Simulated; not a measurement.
# Charge state +1 of H_i (bond centre, by Br) in KBr (Fm-3m), part 2 of 2

One charge state (+1) of a hydrogen interstitial in KBr (Fm-3m), run in a cell of 54 host atoms with 1 H put in.

Plane-wave PAW DFT, PBEsol; relaxation and single points of a defect supercell at fixed charge in a uniform background.

So far. Step 2 (Relaxation, PBEsol): Among the atoms that came to bonding distance: Br34–H55 1.72 Å (from 3.68).

## Step 3: Levels and charges at this geometry

Level of this step: plane-wave PAW DFT, PBEsol; single point of a charged defect supercell on the structure relaxed with PBEsol; PAW set soft_1.

The relaxed structure is kept and the sampling changed to a 2×2×2 shifted mesh. This run also reports how far each state near the gap is spread.

The sampling is now a 2×2×2 shifted mesh.

File qp1.point/input.yaml:

```yaml
crystal:
  checkpoint: "../qp1.relax.run"
  host: checkpoint
total_charge: 1
basis:
  ecutwfc: 420
  xc_grid: 2
hamiltonian:
  xc: pbesol
  pseudopotentials: { kind: paw, paw: { folder: soft_1 }, xc_functional: pbe }
kpoints:
  mp_grid: { grid: [2, 2, 2], shift: [0.5, 0.5, 0.5] }
scf:
  occupations: { method: fermi_dirac, width: 0.01 }
  max_iter: 100
output:
  forces: true
  eigenvalues: true
  charged_corrections:
    epsilon: 2.62
    static_epsilon: 5.31
    defect_position: [0.419058, 0.580942, 0.580942]
  eigenstates: { localisation: true }
  populations: true
  band_densities: [{ bands: [v1, v1] }, { bands: [c1, c1] }]
  write_density: true
  write_potential: true
  volumetric_format: npy
  elf: true
checkpoint:
  read: "../qp1.relax.run"
  write: "../qp1.point.run"
  compress: false
  write_wavefunctions: false
  write_every: 100000
```

Launch:

```bash
$ dft run input.yaml --threads 8 --pin off --max-ram 15073MiB --backend cpu --events-out ev --progress --plain --runs-dir out
```

Numbers of over 12 decimals in the logs are rounded to 6 here.

The log of the run:

```text
[...]
crystal.checkpoint: the structure is that of <dir>, a `relax` run, at its step 16: its result, under pbesol at a charge of 1 e; 55 atoms read, 0 with a starting moment; crystal.structure_sha256 for this input is
[...]
Crystal: 55 atoms, lattice volume = 1896.768 Å³
Basis set: ecut = 420 eV, 37117 PW (Γ), exchange–correlation on 192×192×192 points (8 copies of the dense FFT grid, shifted against one another)
Bands: 271, of which v1, the nominal top of the filled ones, is band 216 counted from 1 (215 counted from 0)
Symmetry: 1 space group operations
[...]
k-points: 4 of 8 (time reversal used)
[...]
iter 1 solved again at ethr=6.02e-8 eV; its pass at ethr=3.10e-3 eV (dr2=2.60e-4 eV) is discarded
[...]
SCF iter   4: F=-114929.666941 eV  HF=-114929.666941 eV  |F-HF|=1.32e-7  |Δ(HF+E_count)|=   4.94e-6  Δρ=1.42e-6  dr2=5.92e-8  ethr=2.31e-11  ⟨swp⟩=19.5  Hψ=10113  notcnv=0
SCF 1 converged in 4 iterations: F = -114929.666941 eV  dr2 = 5.92e-8
[...]
SCF converged after 4 iterations
Free energy (F): -114929.666941 eV
[...]
Internal energy: -114929.666941 eV  (E = F + TS)
E sigma→0 (E₀):  -114929.666941 eV
Fermi energy:    3.362831 eV
[...]
--- Forces (eV/Å), atoms counted from 1 ---
  atom   1  K     -0.00128035    -0.00217878    -0.00348474
  atom   2  Br     0.00062576    -0.00231486     0.00077787
  [... 9 atoms left out ...]
  atom  12  Br     0.00105542     0.00127234    -0.00233691
  [... 3 atoms left out ...]
  atom  16  Br    -0.00029949    -0.00259345    -0.00160726
  [... 11 atoms left out ...]
  atom  28  Br    -0.01440761    -0.00246627    -0.01502525
  atom  29  K     -0.00516750    -0.00000879     0.00195986
  atom  30  Br     0.00030196     0.00060641    -0.00205401
  [... 2 atoms left out ...]
  atom  33  K     -0.00018498    -0.00094622    -0.00079561
  atom  34  Br    -0.00017705     0.00235193    -0.00025915
  atom  35  K      0.00496402     0.00007651     0.00812905
  [... 11 atoms left out ...]
  atom  47  K     -0.00092492     0.00176470    -0.00096115
  [... 7 atoms left out ...]
  atom  55  H      0.01089380     0.00299381     0.01134050
  max |Σ_I F_I| component: 5.25e-6 eV/Å
--- Charged-cell corrections in eV (Makov–Payne, q = +1.000 e, ε = 2.620 of the electrons, 5.310 with the ions) ---
[...]
E_corr1          = +0.641193  (monopole, q²α_M/2εL)
  F Makov-Payne    = n/a  (the rows are of the electrons' constant alone; dft place-levels tells what screens the charge)
[...]
--- Band table (eV) ---
[...]
[... further k-points left out ...]
--- Löwdin populations: 55 sites ---
  site symbol       q [e]
     0      K      8.2802
     1     Br      7.6577
  [... 9 atoms left out ...]
    11     Br      7.6567
  [... 3 atoms left out ...]
    15     Br      7.6597
  [... 11 atoms left out ...]
    27     Br      7.3471
    28      K      8.2692
    29     Br      7.6597
  [... 2 atoms left out ...]
    32      K      8.2793
    33     Br      7.3490
    34      K      8.2738
  [... 11 atoms left out ...]
    46      K      8.2793
  [... 7 atoms left out ...]
    54      H      0.8756
  spilling = 0.003464 (of n_electrons = 432.000000)
--- Band densities, each state counted as filled ---
  window                                       electrons  max residual (eV)  cut levels
  bands: [v1, v1]                               2.000000             1.3e-9           0
  bands: [c1, c1]                               2.000000             1.9e-4           0
```

Wall time 62 s (8 threads of Arm Neoverse V2, shared host); peak memory 8.4 GiB; 8.1 min of CPU time.

Reading the cycles: dr2 is the Hartree energy of the density residual (eV), the measure of convergence; HF is the Harris–Foulkes estimate of the energy, which meets the free energy F at convergence.

Under PBEsol at a 2×2×2 shifted mesh the largest force component on this structure is 0.02 eV/Å.

From eigenstates.tsv, first k-point; energies on the run's zero. The participation number counts the atoms that a state is spread over, of 55; bands count from 0.

| spin | band | energy (eV) | occupation | participation | largest share on | share |
| --- | --- | --- | --- | --- | --- | --- |
| both | 210 | 1.008 | 2.00 | 21.7 | Br8 | 0.09 |
| both | 211 | 1.026 | 2.00 | 19.8 | Br42 | 0.09 |
| both | 212 | 1.033 | 2.00 | 23.4 | Br54 | 0.08 |
| both | 213 | 1.085 | 2.00 | 24.6 | Br42 | 0.07 |
| both | 214 | 1.162 | 2.00 | 26.2 | Br48 | 0.06 |
| both | 215 | 1.173 | 2.00 | 25.1 | Br54 | 0.06 |
| both | 216 | 5.549 | 0.00 | 27.5 | Br28 | 0.09 |
| both | 217 | 6.106 | 0.00 | 12.8 | H55 | 0.17 |
| both | 218 | 6.749 | 0.00 | 48.1 | Br28 | 0.03 |
| both | 219 | 7.143 | 0.00 | 45.0 | K47 | 0.05 |
| both | 220 | 7.171 | 0.00 | 50.0 | Br28 | 0.03 |

Under PBEsol at the first k-point of a 2×2×2 shifted mesh, the highest filled state is spread over 25 of 55 atoms, and the lowest empty one, 4.38 eV above it, is spread over 27 of 55 atoms.

Valence electrons by atom (Löwdin), nearest atoms first, with the excess over far atoms of the same element, which can also hold differences between inequivalent host sites (the log counts sites from 0):

| atom | distance from the centre (Å) | electrons | excess |
| --- | --- | --- | --- |
| Br28 | 1.23 | 7.347 | -0.311 |
| H55 | 1.61 | 0.876 | - |
| K35 | 2.04 | 8.274 | -0.004 |
| Br34 | 3.09 | 7.349 | -0.309 |
| Br16 | 3.66 | 7.660 | 0.002 |
| Br30 | 3.66 | 7.660 | 0.002 |
| K33 | 3.70 | 8.279 | 0.001 |
| K47 | 3.71 | 8.279 | 0.001 |

Smooth density of the highest filled band in the ac plane at fractional y = 0.581, through the centre.

Ten even steps from '0' (0.00 × 1e-2 Å⁻³) to '9' (1.17 × 1e-2 Å⁻³), each cell a mean:
```
000000000000000000000000000000000000000
000000000000000000000000000000000000000
001110000000001222100000000123210000000
001232100000001245420000000025764100000
000123210000000023442100000013688520000
000011210000000000233210000000246531000
000000000000000000011100000000001221000
000000000000000000000000000000000000000
000000000000000000000000000000000000000
000000000000000000000000000000000000000
001221000000000000000000000011100000000
001355210000000000000000000013332000000
000135531000000000000000000001345310000
000012453100000000000000000000124531000
000000122100000000000000000000001221000
000000000000000000000000000000000000000
000000000000000000000000000000000000000
001100000000000000000000000000000000000
013432000000001232100000000000000000000
013687410000001245421000000001211000000
001379962000000023554200000001233100000
000024775200000000244310000000123210000
000001233210000000011110000000001110000
000000000000000000000000000000000000000
```
Columns run along a (13.9 Å), rows up along c (13.9 Å).

Smooth density of the lowest empty band in the ac plane at fractional y = 0.581, through the centre.

Ten steps, logarithmic in the rise over the least value, from '0' (0.000 Å⁻³) to '9' (0.065 Å⁻³), each cell a mean:
```
000000000000000000111111100000000000000
000000011110000000001111100000000000000
000000001111000000000011000000000000000
000000000111000000000000000000000000000
000000000000000000000000000000000000000
000000000000000000000000011100000000000
000000000000000000000000001110000000000
000000000000000011111100000111100000000
000000111111000012233211000000000000000
100000011111100232234432110000000011111
110000001122210468754543211000000001111
111000000122221379997444321000000000111
111100000012333137999842322100000000011
011100000001233322578852111100000000000
000000000001123333213431000000000000000
000000000000011233322100000000000000000
000000000000001122232211100000000100000
000000000000000001122221110000001111100
000000000000000000001111110000000011100
000000000000000000000001110000000001100
000000000000000000000000000000000000000
000000000000000011000000000000000000000
000000000000000011111100000000000000000
000000000000000001111111000000000000000
```
Columns run along a (13.9 Å), rows up along c (13.9 Å).

ELF in the ac plane at fractional y = 0.581, through the centre. It is the smooth field of the valence electrons, not physical close to the nuclei.

Ten even steps from '0' (0.01) to '9' (0.89), each cell a mean:
```
133200000000012220000000002343100000000
001100000000001111100000000000000000000
356665420000136777653100002456654310000
268999862000026899997410002589998741000
026899984001101699999720000158999972000
211479984115651158999730144213799973012
763015774114786102677630268851147762015
787300122101355200023210047885101331003
233200000000000000000000002454100000000
000111000000013455431000000000000000000
246676541000037899886310002456664310000
158999986200016999778741001589998751000
015899998410001699868974100369999973000
210379998510110048999985100015899984102
774114787400355201578874002320257874114
677400134200256520013431014775201342002
123210000000012210000000001466510000000
001110000000001111110000000012100000000
356666531000035677764100001333322100000
268999975100026899998520001578887641000
026899997300001589999740000158999972000
211489998401231037999840022114799973002
763015787301577311477630157630157873015
687400234200267730013310037874002342003
```
Columns run along a (13.9 Å), rows up along c (13.9 Å).

From the caveats of place-levels on the PBEsol run of this state at a 2×2×2 shifted mesh, each cut to its opening words:

- charge +1: it parts from the run at its places by a charge that spreads by about 4.2 Å along one vector (2 Å or more is wide), by its potential at epsilon 2.62, taken for [...]
- charge +1: its alignment with the host at atomic sites is doubtful: the cell is too small to show whether the defect's potential has decayed: take a larger one
- charge +1: the far atoms show a dipole or second moment of the defect's charge, for which the correction takes or leaves out 0.126 eV: further moments aren't read, and [...]

## Step 4: Outcome

* charge: +1
* total moment: none, the run has no spin polarisation
* energy gained in the first finished relaxation of this state as set up: 2.20 eV, from the start as set up
* largest displacement from the places given at the start: 1.61 Å
* neighbours of H55: Br 1.72, Br 1.72, K 2.78, K 2.78, Br 4.00, Br 4.00, Br 4.01, Br 4.01, K 4.05, K 4.05, K 4.06, K 4.06 Å
* highest filled state at the first k-point: spread over 25 of 55 atoms
* lowest empty state at the first k-point: 4.38 eV above it, spread over 27 of 55 atoms

At charge +1 the cell relaxes by 2.20 eV from its start (a figure that depends in part on that start) in its first finished relaxation; after the last one (PBEsol) atoms stand up to 1.61 Å from the places given at the start; at the first k-point the highest filled state is spread over 25 of 55 atoms and the lowest empty one lies 4.38 eV above it. place-levels (PBEsol) holds charge +1 at 0 μB, and puts (+1/0) at 2.83 eV (no change of the lowest state) above the valence top, with a gap of 4.34 eV. The energy fell by 2.203 eV from the randomly displaced start; against the sites as typed, H55 ends farthest off, by 1.61 Å, once the mean shift is taken out. H55 ends 1.61 Å from where it was put, so the defect's name tells the start alone. Against a neutral run at the same places, place-levels reads the difference in charge as wide (4.16 Å where it is widest against the cell, wide from 1.96 Å); the carrier so read can be that of either run. Limits: PBEsol makes the gap too small and tends to spread out bound carriers.

[Logs are printed without paths, hosts, clocks, repeated set-up lines and the standing remarks that a program may print on its own settings, such as how far it seeks lower states.]

[Hosts, paths, dates, database ids (printed as entryN), source tags and the programs' standing remarks are cut or masked in the printed files.]

[A defect's name tells the site on which it was built; relaxed atoms can leave that site.]

[For some hosts the program warned that the k-mesh of the response run may be too coarse for force constants and the static dielectric constant; such warnings are not shown here.]
